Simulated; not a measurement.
# The substitutional impurity Na_Zn in ZnS (F-43m) at charge 0, part 2 of 2

One charge state (0) of a substitutional impurity in ZnS (F-43m), run in a cell of 54 host atoms with 1 Zn taken out and 1 Na put in.

Plane-wave PAW DFT, r2SCAN; relaxation and single points of a defect supercell.

So far: Starting point; Relaxing the atoms, r2SCAN.

**3. Levels and charges at this geometry**

Level of this step: plane-wave PAW DFT, r2SCAN; single point of a neutral defect supercell on the structure relaxed with r2SCAN; PAW set soft_1.

The relaxed structure is kept and the sampling changed to a 2×2×2 shifted mesh. This run also reports how far each state near the gap is spread, and the spin density at the nuclei.

The sampling is now a 2×2×2 shifted mesh.

The input, q0_M1.point/input.yaml:

```yaml
crystal:
  checkpoint: "../q0_M1.relax.run"
  host: checkpoint
basis:
  ecutwfc: 500
  xc_grid: 2
hamiltonian:
  xc: r2scan
  pseudopotentials: { kind: paw, paw: { folder: soft_1 } }
kpoints:
  mp_grid: { grid: [2, 2, 2], shift: [0.5, 0.5, 0.5] }
magnetization:
  spin_polarized: true
  initial_magnetization: 1
  spin_locking: { lock_magnetization: hard }
scf:
  occupations: { method: fermi_dirac, width: 0.01 }
  max_iter: 60
output:
  forces: true
  eigenvalues: true
  charged_corrections:
    epsilon: 6.09
    static_epsilon: 9.21
    defect_position: [0.666667, 0.333333, 0.666667]
  eigenstates: { localisation: true }
  populations: true
  efg: {}
checkpoint:
  read: "../q0_M1.relax.run"
  write: "../q0_M1.point.run"
  compress: false
  write_wavefunctions: false
  write_every: 100000
```

Command:

```console
> dft run input.yaml --threads 4 --pin off --max-ram 15073MiB --backend cpu --events-out ev --progress --plain --runs-dir out
```

Numbers of over 12 decimals in the logs are rounded to 6 here.

The log of the run:

```text
[...]
crystal.checkpoint: the structure is that of <dir>, a `relax` run, at its step 11: its result, under r2scan at a charge of 0 e; 54 atoms read, 0 with a starting moment; crystal.structure_sha256 for this input is
[...]
Crystal: 54 atoms, lattice volume = 1057.178 Å³
Basis set: ecut = 500 eV, 26813 PW (Γ), exchange–correlation on 180×180×180 points (8 copies of the dense FFT grid, shifted against one another)
Bands: 296, of which v1, the nominal top of the filled ones, is band 242 counted from 1 (241 counted from 0)
Symmetry: 1 space group operations
[...]
k-points: 4 of 8 (time reversal used)
[...]
Stability of the state it starts from, as read at its close in the collinear treatment: not read, because the mixer in use, unlike msr1, does not test its closes by its own steps (another_mixer); its run was given moments
Starting moments: Σ|m| = 1 μB on 54 of 54 sites; this step starts from the density that it was given
[...]
SCF iter  20: F=-112464.570539 eV  HF=-112464.570539 eV  |F-HF|=2.29e-8  |Δ(HF+E_count)|=   2.53e-9  Δρ=7.81e-7 (↑7.60e-7 ↓7.81e-7)  dr2=4.31e-8  dr2_τ=1.12e-10  dr2_m=4.16e-10  M=1.000 μB ∫|m|=1.141 μB  ethr=1.50e-11  ⟨swp⟩=3.0  Hψ=6230  notcnv=0
SCF 1 converged in 20 iterations: F = -112464.570539 eV  dr2 = 4.31e-8
[...]
this state was not tested for a lower state beside it, because the mixer in use, unlike msr1, does not test its closes by its own steps (another_mixer; see scf.mixing.algorithm and scf.lower_state_search)
SCF converged after 20 iterations
Magnetization: 1.0000 μB (242.0000 up, 241.0000 down)
Absolute magnetization: 1.1467 μB (∫|ρ↑−ρ↓|, with the PAW one-centre terms)
[...]
Per-site moments (μB) at R_I (Å): [(0.0015342, 0.959954), (0.041511, 0.957145), (0.0015051, 0.961771), [... 51 left out ...]
Free energy (F): -112464.570539 eV
[...]
Internal energy: -112464.566436 eV  (E = F + TS)
E sigma→0 (E₀):  -112464.568487 eV
Entropy (-TS):   -0.004104 eV (-0.076 meV/atom)
Fermi energy:    5.431977 (↑ 7.070669, ↓ 5.415296) eV
[...]
--- Forces (eV/Å), atoms counted from 1 ---
  atom   1  Zn     0.02043541     0.02438149     0.02613074
  atom   2  S     -0.01870491     0.01207014    -0.03287046
  [... 19 atoms left out ...]
  atom  22  S      0.05031502     0.03762159     0.01613140
  [... 1 atom left out ...]
  atom  24  S      0.02481552     0.00768167    -0.05685079
  atom  25  Zn     0.03295378    -0.04286108     0.03681097
  [... 2 atoms left out ...]
  atom  28  S     -0.02395294     0.02405993    -0.04175813
  atom  29  Zn     0.03539896     0.00534955     0.03455066
  [... 7 atoms left out ...]
  atom  37  Zn    -0.08962192     0.04227648     0.05041455
  [... 2 atoms left out ...]
  atom  40  S      0.04649902    -0.04993381    -0.05027098
  atom  41  Zn    -0.00926121     0.04609817     0.04244533
  [... 1 atom left out ...]
  atom  43  Zn     0.02622572     0.04348683     0.08023072
  [... 3 atoms left out ...]
  atom  47  Na    -0.04077251    -0.02623605     0.01644363
  [... 7 atoms left out ...]
  max |Σ_I F_I| component: 3.95e-3 eV/Å
--- PAW observables at the nuclei: V_zz in 10²¹ V/m², potentials from the cell's mean, atoms counted from 1 ---
  [... 42 lines on atoms farther from the defect left out ...]
  atom  22  S  V_zz =    -9.845128   η = 0.0033   by run symmetry: allowed
            electrostatic potential = -1633.306783 V   contact ρ = 19865.130761 e/Å³   contact ρ_s (e/Å³): all electrons +0.049469, valence +0.041407
  [... 2 lines on atoms farther from the defect left out ...]
  atom  24  S  V_zz =    -6.755807   η = 0.0413   by run symmetry: allowed
[...]
atom  25  Zn V_zz =    -1.577700   η = 0.3869   by run symmetry: allowed
[...]
atom  28  S  V_zz =    -6.159313   η = 0.0727   by run symmetry: allowed
[...]
atom  29  Zn V_zz =    +1.698415   η = 0.9411   by run symmetry: allowed
[...]
atom  37  Zn V_zz =    -1.674644   η = 0.6787   by run symmetry: allowed
[...]
atom  40  S  V_zz =    -5.615913   η = 0.0885   by run symmetry: allowed
[...]
atom  41  Zn V_zz =    +1.791188   η = 0.9262   by run symmetry: allowed
[...]
atom  43  Zn V_zz =    -1.964711   η = 0.6983   by run symmetry: allowed
[...]
atom  47  Na V_zz =    -0.103672   η = 0.5801   by run symmetry: allowed
[...]
--- Band table (eV; the first three rows and the last of 8) ---
[...]
[... further k-points left out ...]
--- Löwdin populations: 54 sites ---
  site symbol       q [e]    m [muB]
     0     Zn     10.6753     0.0002
     1      S      7.1000     0.0634
  [... 19 atoms left out ...]
    21      S      7.1412     0.0384
  [... 1 atom left out ...]
    23      S      7.1095     0.0938
    24     Zn     10.6669     0.0011
  [... 2 atoms left out ...]
    27      S      7.0995     0.1255
    28     Zn     10.6682     0.0008
  [... 7 atoms left out ...]
    36     Zn     10.6670     0.0010
  [... 2 atoms left out ...]
    39      S      7.0913     0.1454
    40     Zn     10.6681     0.0008
  [... 1 atom left out ...]
    42     Zn     10.6678     0.0008
  [... 3 atoms left out ...]
    46     Na      8.4004    -0.0027
  [... 7 atoms left out ...]
  spilling = 0.010312 (of n_electrons = 483.000000)
```

Run time: 9.7 min. Hardware: 4 threads of Arm Neoverse V1, shared host; peak memory 8.1 GiB.

The column dr2 measures how far the density is from self-consistency, as an energy; F and HF (Harris–Foulkes) agree once it is small.

Under r2SCAN at a 2×2×2 shifted mesh the largest force component on this structure is 0.09 eV/Å.

States next to the filling edge at the first k-point, on the run's own zero (eigenstates.tsv). The participation number counts the atoms that a state is spread over, of 54; bands count from 0.

```csv
spin,band,energy (eV),occupation,participation,largest share on,share
down,234,4.866,1.00,31.5,S28,0.06
down,235,4.939,1.00,30.9,S46,0.06
down,236,4.955,1.00,30.6,S22,0.06
down,237,5.162,1.00,22.8,S24,0.15
down,238,5.187,1.00,24.8,S28,0.11
down,239,5.197,1.00,10.4,S22,0.26
down,240,5.527,0.00,25.3,S24,0.12
down,241,5.552,0.00,21.5,S40,0.13
down,242,8.697,0.00,50.9,Zn15,0.03
down,243,9.403,0.00,46.0,Zn3,0.03
down,244,9.579,0.00,39.7,Zn21,0.07
up,236,4.897,1.00,28.1,S40,0.07
up,237,5.081,1.00,25.1,S24,0.13
up,238,5.086,1.00,25.2,S28,0.12
up,239,5.155,1.00,8.1,S22,0.32
up,240,5.447,1.00,35.5,S40,0.07
up,241,5.449,1.00,35.0,S28,0.08
up,242,8.687,0.00,51.0,Zn15,0.03
up,243,9.403,0.00,46.1,Zn3,0.03
up,244,9.574,0.00,39.8,Zn21,0.07
up,245,9.710,0.00,49.6,Zn23,0.03
up,246,9.711,0.00,49.4,Zn9,0.03
```

Löwdin populations of the atoms near the centre, and their excess over far atoms of the same element, which can also hold differences between inequivalent host sites (the log counts sites from 0):

```csv
atom,distance from the centre (Å),electrons,excess
Na47,0.09,8.400,-
S22,2.48,7.141,0.025
S24,2.50,7.109,-0.007
S28,2.59,7.100,-0.017
S40,2.62,7.091,-0.025
Zn29,3.81,10.668,-0.006
Zn41,3.81,10.668,-0.006
Zn25,3.81,10.667,-0.008
```

The largest moments in the atoms' spheres: S40 0.09, S28 0.08, S24 0.06, S16 0.05, S2 0.04, S32 0.04 μB.

Isotropic hyperfine couplings from the contact spin densities (Fermi contact term with core polarisation, no dipolar part), the largest:

```csv
atom,isotope,distance from the centre (Å),contact spin density (e/Å³),A (MHz)
S40,33S,2.62,0.265,13.5
S28,33S,2.59,0.222,11.3
Zn5,67Zn,3.84,-0.240,-10.0
Zn35,67Zn,3.83,-0.227,-9.4
Zn9,67Zn,3.85,-0.223,-9.3
Zn11,67Zn,3.84,-0.204,-8.5
Zn51,67Zn,3.84,-0.201,-8.3
S24,33S,2.50,0.157,8.0
Zn25,67Zn,3.81,-0.188,-7.8
Zn53,67Zn,3.83,-0.185,-7.7
```

From the caveats of place-levels on the r2SCAN run of this state at a 2×2×2 shifted mesh, each cut to its opening words:

- charge 0 (1 μB): its moments are held at its close (magnetization.spin_locking), by a field of 0.017 eV a Bohr magneton, and its energy and levels are of the state that this [...]
- charge 0 (1 μB): flagged: stability check not made

**4. Results**

| Item | Value |
| --- | --- |
| charge | 0 |
| total moment | 1.00 μB, locked in the input |
| energy gained in the first finished relaxation of this state as set up | 1.45 eV, from the randomly displaced start |
| largest displacement from the ideal sites | 0.29 Å |
| neighbours of Na47 | S 2.54, S 2.55, S 2.55, S 2.55, Zn 3.77, Zn 3.78, Zn 3.78, Zn 3.79, Zn 3.81, Zn 3.82, Zn 3.83 Å |
| move of Na47 off its site | 0.09 Å |
| states at the filling edge | filled in part |
| largest moment in an atom's sphere | 0.09 μB on S40 |

What this shows: At charge 0 the cell relaxes by 1.45 eV from its start (a figure that depends in part on that start) in its first finished relaxation; after the last one (r2SCAN) atoms stand up to 0.29 Å from the ideal sites. place-levels (r2SCAN) holds charge 0 at 1 μB, and puts (+1/0) at 0.00 eV (with band filling) and (0/−1) at 0.17 eV above the valence top, with a gap of 2.70 eV. The energy fell by 1.454 eV from the randomly displaced start; against the sites as typed, S40 ends farthest off, by 0.29 Å, once the mean shift is taken out. Under r2SCAN at a 2×2×2 shifted mesh, some levels at the filling edge are filled in part, under a smearing of 0.01 eV. Under r2SCAN the spin or a carrier reads as spread out; as far as it is, those hyperfine couplings shrink as the cell grows and aren't those of a centre alone. Keep in mind: r2SCAN makes the gap too small and tends to spread out bound carriers.

[Logs are printed without paths, hosts, clocks, repeated set-up lines and the standing remarks that a program may print on its own settings, such as how far it seeks lower states.]

[Hosts, paths, dates, database ids (printed as entryN), source tags and the programs' standing remarks are cut or masked in the printed files.]

[A defect's name tells the site on which it was built; relaxed atoms can leave that site.]

[For some hosts the program warned that the k-mesh of the response run may be too coarse for force constants and the static dielectric constant; such warnings are not shown here.]
